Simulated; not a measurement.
# Mg_i (4-fold void) in MgF2 (P4_2/mnm): charge-transition levels and formation energies, part 2 of 2

Wanted: the transition levels of a self-interstitial in MgF2 (P4_2/mnm), from a cell of 72 host atoms with 1 Mg put in.

Place-levels on PBEsol runs: charge-transition levels and formation energies with image-charge correction and potential alignment at the atomic sites; PAW set soft_1.

So far. Step 3 (Placing the levels, PBEsol): Under PBEsol the gap is 6.89 eV, (+2/+1) 6.16, (+1/0) 6.33, (0/−1) 6.94 (outside the gap) (with band filling) eV.

## (5) place-levels, r2SCAN

Level of this step: place-levels on r2SCAN runs: charge-transition levels and formation energies with image-charge correction and potential alignment at the atomic sites; PAW set soft_1.

r2SCAN on the same structure is run to see how far the result rests on the functional, though not on the errors that semilocal functionals share; the sampling changes too, to one point at (¼, ¼, ¼), so differences hold both changes.

Input file qm1_M1.r2scan/input.yaml:

```yaml
crystal:
  checkpoint: "../qm1_M1.relax.run"
  host: checkpoint
total_charge: -1
basis:
  ecutwfc: 500
  xc_grid: 2
hamiltonian:
  xc: r2scan
  pseudopotentials: { kind: paw, paw: { folder: soft_1 } }
kpoints:
  mp_grid: { grid: [1, 1, 1], shift: [0.25, 0.25, 0.25] }
magnetization:
  spin_polarized: true
  initial_magnetization: 1
  spin_locking: { lock_magnetization: hard }
scf:
  occupations: { method: fermi_dirac, width: 0.01 }
  max_iter: 60
output:
  forces: true
  eigenvalues: true
  charged_corrections:
    epsilon: [2.03, 2.03, 2.06]
    static_epsilon: [5.73, 5.73, 4.84]
    defect_position: [0.0, 0.25, 0.25]
  eigenstates: { localisation: true }
  populations: true
  efg: {}
checkpoint:
  write: "../qm1_M1.r2scan.run"
  compress: false
  write_wavefunctions: false
  write_every: 100000
```

Elapsed: 70 s, on 8 threads of Arm Neoverse V1, shared host; peak memory 3.9 GiB.

Input file levels.r2scan.yaml:

```yaml
host:
  run: host.r2scan.run
states: [qm1_M1.r2scan.run, q0.r2scan.run, qp1_M1.r2scan.run, qp2.r2scan.run]
geometry_from:
  qm1_M1.r2scan.run: qm1_M1.relax.run
  q0.r2scan.run: q0.relax.run
  qp1_M1.r2scan.run: qp1_M1.relax.run
  qp2.r2scan.run: qp2.relax.run
  host.r2scan.run: host.relax.run
chemical_potentials:
  Mg:
    energy: -1926.407918
    dataset: "<sha256 of the dataset>"
```

Started as:

```console
dft place-levels levels.r2scan.yaml -- --threads 8 --pin off --max-ram 15073MiB
```

Numbers of over 12 decimals in the logs are rounded to 6 here.

Output:

```text
(+2/+1) 7.251 eV above the valence edge, 0.733 eV under the conduction edge; not on the lower envelope
(+1/0) 6.865 eV above the valence edge, 1.120 eV under the conduction edge; not on the lower envelope
[...]
formation energy of charge +2: -8.626 eV with the Fermi level at the valence edge
formation energy of charge +1: -1.374 eV with the Fermi level at the valence edge
formation energy of charge 0: +5.490 eV with the Fermi level at the valence edge
formation energy of charge -1: +13.513 eV with the Fermi level at the valence edge
  edges by r2scan, gap 7.984 eV; the host is sampled to repeats of 13.06 Å
[... the lines on each state left out ...]
```

The job ended after 0.28 s (8 threads).

Under r2SCAN the gap is 7.98 eV, (+2/+1) 7.25, (+1/0) 6.86, (0/−1) 8.02 (outside the gap) (with band filling) eV; the steps are inverted, so the lowest state changes at (+2/0) 7.06 eV.

## (6) A changed set-up

The levels are placed again with one choice changed, to see how much they rest on it.

levels.try0.yaml is levels.point.yaml with these lines changed:

```diff
-epsilon: [2.03, 2.03, 2.06]
-static_epsilon: [5.73, 5.73, 4.84]
+epsilon: 1.0001
+static_epsilon: 1.0001
```

Started as:

```console
dft place-levels levels.try0.yaml -- --threads 8 --pin off --max-ram 15073MiB
```

Output:

```text
(+2/+1) 2.766 eV above the valence edge, 4.121 eV under the conduction edge
(+1/0) 5.203 eV above the valence edge, 1.684 eV under the conduction edge
[...]
formation energy of charge +2: -2.999 eV with the Fermi level at the valence edge
formation energy of charge +1: -0.233 eV with the Fermi level at the valence edge
formation energy of charge 0: +4.970 eV with the Fermi level at the valence edge
formation energy of charge -1: +11.915 eV with the Fermi level at the valence edge
vertical -1 to 0: no energy, since no alignment is typed
vertical +1 to 0: no energy, since no alignment is typed
vertical +2 to 0: no energy, since no alignment is typed
[...]
[... the lines on each state left out ...]
```

It took 0.52 s on 8 threads of Arm Neoverse V1, shared host.

The change: no screening of the image charge.

Levels in eV above the valence top; the changed ones are not the defect's:

```csv
,gap (eV),(+2/+1),(+1/0),(0/−1)
changed,6.89,2.77,5.20,6.94
as set up,6.89,6.16,6.33,6.94
```

The largest shift is 3.39 eV, band-filling terms included.

## (7) A changed set-up

In this try the input is made faulty on purpose, to show what that does.

A choice is tested by changing it alone.

levels.try1.yaml is levels.point.yaml with these lines changed:

```diff
-static_epsilon: [5.73, 5.73, 4.84]
+static_epsilon: [2.03, 2.03, 2.06]
```

Started as:

```console
dft place-levels levels.try1.yaml -- --threads 8 --pin off --max-ram 15073MiB
```

Output:

```text
(+2/+1) 4.896 eV above the valence edge, 1.991 eV under the conduction edge
(+1/0) 5.912 eV above the valence edge, 0.975 eV under the conduction edge
[...]
formation energy of charge +2: -5.838 eV with the Fermi level at the valence edge
formation energy of charge +1: -0.942 eV with the Fermi level at the valence edge
formation energy of charge 0: +4.970 eV with the Fermi level at the valence edge
formation energy of charge -1: +11.915 eV with the Fermi level at the valence edge
vertical -1 to 0: no energy, since no alignment is typed
vertical +1 to 0: no energy, since no alignment is typed
vertical +2 to 0: no energy, since no alignment is typed
[...]
[... the lines on each state left out ...]
```

Elapsed: 0.52 s, on 8 threads of Arm Neoverse V1, shared host.

The change: the electronic dielectric constant for relaxed ions.

Levels in eV above the valence top; the changed ones are not the defect's:

```csv
,gap (eV),(+2/+1),(+1/0),(0/−1)
changed,6.89,4.90,5.91,6.94
as set up,6.89,6.16,6.33,6.94
```

The largest shift is 1.26 eV, band-filling terms included.

## (8) Side by side

Levels between neighbouring charges, in eV above each run's own valence top:

```csv
,gap (eV),(+2/+1),(+1/0),(0/−1),CPU time a state at this stage (restarts are quicker than cold starts)
"PBEsol, 2×2×2 shifted mesh",6.89,6.16,6.33,6.94,9.8 min
"r2SCAN on PBEsol structures, (¼, ¼, ¼)",7.98,7.25,6.86,8.02,5.9 min
```

## (9) Results

```
gap of the host                                                          : 6.89 eV (PBEsol)
level (plus 2/plus 1)                                                    : 6.16 eV above the valence top
level (plus 1/0)                                                         : 6.33 eV above the valence top
level (0/minus 1)                                                        : 6.94 eV above the valence top, past the conduction bottom (7.89 eV above the valence top without the band-filling term)
lowest of the charges placed, just above the valence top (0.02 eV)       : +2
lowest of the charges placed, just below the conduction bottom (0.02 eV) : 0
lowest formation energy at mid-gap of the charges run, F-rich            : 9.96 eV
lowest formation energy at mid-gap of the charges run, Mg-rich           : -0.64 eV
```

What this shows: Of the charges placed (−1, 0, +1 and +2), the lowest changes at 6.16 eV (+2/+1) and 6.33 eV (+1/0) above the valence top, in a gap of 6.89 eV. (+2/+1) and (+1/0) lie nearer to a band edge than the share of the finite-size correction in them (1.30 and 0.69 eV), and that correction holds for a localised charge alone. Charges above +2 were not placed, so these runs say nothing of levels that involve them. States placed: +2 at 0 μB; +1 at 1 μB; 0 at 0 μB; −1 at 1 μB. Other spin states or structures, where not listed, weren't placed. The program finds carriers beyond a band edge of the host and adds a band-filling term at charge −1 (-0.95 eV); steps to such a charge show no bound level, and a defect level inside a band would be read the same way. Corrections reach 2.0 eV, so the cell is small for these charges and their levels are rough. At charge −1 and 0 the atom put in ends up to 1.0 Å from its starting place, so the name tells the start alone and the levels can join different sites. Going from one point at (¼, ¼, ¼) to a 2×2×2 shifted mesh moves the levels that carry no band-filling term by up to 0.00 eV and formation energies against the elements by up to 0.00 eV; band-filling terms, which differ between samplings, are in these energies. The program doubts the alignment of potentials for at least one state, a sign that the cell is small. What this leaves open: PBEsol makes the gap too small and tends to spread out bound carriers; where a gas molecule sets a chemical potential or the host's formation energy, its binding is uncorrected.

[Logs are printed without paths, hosts, clocks, repeated set-up lines and the standing remarks that a program may print on its own settings, such as how far it seeks lower states.]

[Hosts, paths, dates, database ids (printed as entryN), source tags and the programs' standing remarks are cut or masked in the printed files.]

[Where a table of states has a column of steps, it counts the stored structures, which are thinned; the runs took as many ionic steps or more.]

[A defect's name tells the site on which it was built; relaxed atoms can leave that site.]

[For some hosts the program warned that the k-mesh of the response run may be too coarse for force constants and the static dielectric constant; such warnings are not shown here.]
